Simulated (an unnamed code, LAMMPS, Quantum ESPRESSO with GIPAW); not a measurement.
# NMR parameters of a model of silicate glass, Si8Ca8O24, part 2 of 2

LAMMPS, the unnamed code and Quantum ESPRESSO with GIPAW; PBE.

So far. Step 3 (Field gradients): Electrostatic potential energy in the ac plane at fractional y = 0.129, with atoms of Si and Ca and O within 0.2 Å of it. With pseudopotentials it is smooth inside the atoms' cores, unlike the true potential.

## (6) Sites, surroundings and shifts (continued)

Gathered by surroundings (P_Q = |C_Q| (1 + η²/3)^½):

| nucleus | surroundings | atoms | scale | mean (ppm) | range (ppm) | mean P_Q (MHz) |
| --- | --- | --- | --- | --- | --- | --- |
| 29Si | Q1 | 2 | δ_iso | -86.4 | -89.9 to -82.8 | - |
| 29Si | Q3 | 2 | δ_iso | -87.7 | -89.9 to -85.5 | - |
| 29Si | Q2 | 4 | δ_iso | -87.8 | -91.7 to -83.7 | - |
| 17O | non-bridging Si-O | 16 | σ_iso | 92.5 | 71.8 to 119.0 | 3.22 |
| 17O | bridging Si-O-Si | 8 | σ_iso | 167.1 | 154.1 to 184.4 | 5.61 |
| 43Ca | Ca[4] | 1 | σ_iso | 1001 | - | 4.81 |
| 43Ca | Ca[6] | 3 | σ_iso | 1051 | 1033 to 1081 | 3.62 |
| 43Ca | Ca[5] | 3 | σ_iso | 1057 | 1027 to 1111 | 5.28 |
| 43Ca | Ca[7] | 1 | σ_iso | 1069 | - | 4.51 |

Simulated spectrum: 29Si MAS at 10 kHz, 23.5 T (198.9 MHz), lines broadened by 4 ppm; rigid lattice, with dipolar and J couplings left out.

δ (ppm), intensity and a bar:
```
     42.0       0.00 
     34.6       0.00 
     27.3       0.00 
     20.0       0.00 
     12.7       0.00 
      5.4       0.00 
     -2.0       0.00 
     -9.3       0.00 
    -16.6       0.00 
    -23.9       0.00 
    -31.2       0.03 #
    -33.7       0.06 ##
    -38.6       0.04 #
    -45.9       0.00 
    -53.2       0.00 
    -60.5       0.00 
    -67.8       0.00 
    -75.2       0.01 
    -82.5       0.51 ###############
    -89.8       1.00 ##############################
    -97.1       0.03 #
   -104.4       0.01 
   -111.8       0.00 
   -119.1       0.00 
   -126.4       0.00 
   -133.7       0.05 ##
   -141.0       0.03 #
   -148.4       0.00 
   -155.7       0.00 
   -163.0       0.00 
   -170.3       0.00 
   -177.6       0.00 
   -185.0       0.01 
   -192.3       0.00 
   -199.6       0.00 
   -206.9       0.00 
   -213.6       0.00
```

Well-separated maxima, weaker and overlapping ones left out (ppm: height): -33.7: 0.06, -89.8: 1.00, -133.7: 0.05. Spinning sidebands lie 50 ppm apart.

## (7) What the settings change

One setting is changed on the same model to see how far the values hang on it.

Mean and r.m.s. change of σ_iso (ppm) by element against the run above.

| run | Si mean | Si r.m.s. | O mean | O r.m.s. | Ca mean | Ca r.m.s. |
| --- | --- | --- | --- | --- | --- | --- |
| cutoff 45 Ry | +0.0 | 0.0 | -0.2 | 0.2 | -5.4 | 5.4 |

## (8) A run with a fault

The input, scf.in:

```
&control
  calculation = 'scf'
  prefix = 'x'
  outdir = './tmp/'
  pseudo_dir = './'
/
&system
  ibrav = 0
  nat = 40
  ntyp = 3
  ecutwfc = 15
  ecutrho = 180
  nbnd = 128
  nosym = .true.
/
&electrons
  conv_thr = 1.0d-09
  mixing_beta = 0.7
  electron_maxstep = 100
/
ATOMIC_SPECIES
  Si 28.085 Si.pbe-n-kjpaw_psl.1.0.0-gipaw.UPF
  Ca 40.078 Ca.pbe-spn-kjpaw_psl.1.0.0-gipaw.UPF
  O 15.999 O.pbe-n-kjpaw_psl.1.0.0-gipaw.UPF
CELL_PARAMETERS angstrom
  7.98418576 0.27391812 0.17398093
  0.27391812 8.71330993 0.19246949
  0.17398093 0.19246949 8.20185054
ATOMIC_POSITIONS crystal
  Si 0.14365151 0.20471348 0.40341688
  Si 0.67769275 0.11507912 0.84757167
[... 32 atom lines left out ...]
  O 0.24077600 0.73791340 0.65697031
  O 0.39936333 0.73430809 0.94811002
  O 0.20780632 0.21606033 0.21044287
  O 0.81129585 0.46081739 0.66522636
  O 0.40127919 0.88569678 0.20416416
  O 0.67594351 0.58582381 0.38596887
K_POINTS crystal
  1
  0.25 0.25 0.25 1
```

The input, nmr.in:

```
&inputgipaw
  job = 'nmr'
  prefix = 'x'
  tmp_dir = './tmp/'
  restart_mode = 'from_scratch'
  verbosity = 'low'
  q_gipaw = 0.01
  spline_ps = .true.
  conv_threshold = 1.0d-12
  use_nmr_macroscopic_shape = .false.
  pawproj(1) = .true.
  pawproj(2) = .true.
  pawproj(3) = .true.
/
```

Command:

```bash
$ mpirun -np 4 gipaw.x -in nmr.in > nmr.out
```

Hardware: 4 MPI ranks of Arm Neoverse V1, shared host.

The run ends without an error, but the fault (a cutoff far too low) moves σ_iso of O18 by +255.7 ppm. Its numbers are not to be used.

## (9) Beside measured glasses

The compositions differ from the model's, so these are comparisons of like units and no test of the model as a whole.

| nucleus | unit | quantity | model, mean | atoms | measured | in | source |
| --- | --- | --- | --- | --- | --- | --- | --- |
| 29Si | Q1 | δ_iso | -86.4 ppm | 2 | -75 ppm | CaO–SiO2−(P2O5) glasses | “Local structures of mesoporous bioactive glasses and their surface alterations in vitro: inferences from solid-state nuclear magnetic resonance” (2012; pmc:3270387), quoting earlier work |
| 29Si | Q3 | δ_iso | -87.7 ppm | 2 | -90 ppm | CaO–SiO2−(P2O5) glasses | “Local structures of mesoporous bioactive glasses and their surface alterations in vitro: inferences from solid-state nuclear magnetic resonance” (2012; pmc:3270387), quoting earlier work |
| 29Si | Q2 | δ_iso | -87.8 ppm | 4 | -83 ppm | CaO–SiO2−(P2O5) glasses | “Local structures of mesoporous bioactive glasses and their surface alterations in vitro: inferences from solid-state nuclear magnetic resonance” (2012; pmc:3270387), quoting earlier work |

## (10) What came out

| Quantity | Value |
| --- | --- |
| non-bridging anions per network cation | 2.00 |
| 29Si in Q1 | 2 atoms, mean δ_iso -86.4 ppm |
| 29Si in Q3 | 2 atoms, mean δ_iso -87.7 ppm |
| 29Si in Q2 | 4 atoms, mean δ_iso -87.8 ppm |
| 17O, non-bridging Si-O | 16 atoms, mean σ_iso 92.5 ppm, mean P_Q 3.22 MHz |
| 17O, bridging Si-O-Si | 8 atoms, mean σ_iso 167.1 ppm, mean P_Q 5.61 MHz |
| 43Ca, Ca with 4 neighbours | 1 atom, mean σ_iso 1001 ppm, mean P_Q 4.81 MHz |
| 43Ca, Ca with 6 neighbours | 3 atoms, mean σ_iso 1051 ppm, mean P_Q 3.62 MHz |
| 43Ca, Ca with 5 neighbours | 3 atoms, mean σ_iso 1057 ppm, mean P_Q 5.28 MHz |
| 43Ca, Ca with 7 neighbours | 1 atom, mean σ_iso 1069 ppm, mean P_Q 4.51 MHz |

**Reading.** The 40 atoms fall into 9 classes of surroundings; 29Si covers δ_iso -91.7 to -82.8 ppm over Q1, Q3 and Q2. The mean 29Si shift doesn't fall clearly at every step from Q1 to Q3 here (-1.4 and +0.1 ppm per bridge), as the usual order would have it; the classes hold few atoms. Non-bridging oxygens have smaller couplings than bridging ones (mean P_Q 3.2 against 5.6 MHz), as their bonds to the modifiers are more ionic. The 43Ca classes overlap, and bond length explains only part of their spread (correlation with the shift (read from the shieldings) -0.70 over 8 atoms). The cell grew by 4.4 % in volume. With cutoff 45 Ry the shieldings of Ca move most, by 5.4 ppm r.m.s. Of the shifts compared, 29Si in Q1 lies farthest from the measured value, by 11.4 ppm, and 29Si in Q3 nearest, by 2.3 ppm. The shares of structural units belong to this one small cell, cooled at 50 K/ps, and are not those of a real glass; strain and the lack of motion tend to raise C_Q of tetrahedral and modifier sites. In tests on four oxide crystals this set-up gave field gradients 4 to 9 % above those of a second PAW code at oxygen, and 6 % below at Al in corundum. Semilocal functionals place the empty d states of Ca too low, which deshields neighbouring O and F too much. The response used a single k-point, (¼, ¼, ¼). In tests on three oxide cells of about 25 atoms that left errors of 1 to 3.5 ppm on Si and Al, under 1 ppm on B, Li and H and 5 to 12 ppm on O (r.m.s., against a shifted 2×2×2 mesh); other nuclei were not tested. Spans missed by up to 10 ppm on Si and Al and by tens of ppm on O, so none are given for anions.

[Logs are printed without paths, hosts, clocks, repeated set-up lines and the standing remarks that a program may print on its own settings, such as how far it seeks lower states.]

[Hosts, paths, dates, database ids (printed as entryN), source tags and the programs' standing remarks are cut or masked in the printed files.]

[Where a shifted k mesh is named, it is that of the shielding runs; field gradients and relaxations by the unnamed code can have run on the unshifted mesh.]

[This study's Quantum ESPRESSO runs used a patched development version (8.0dev).]
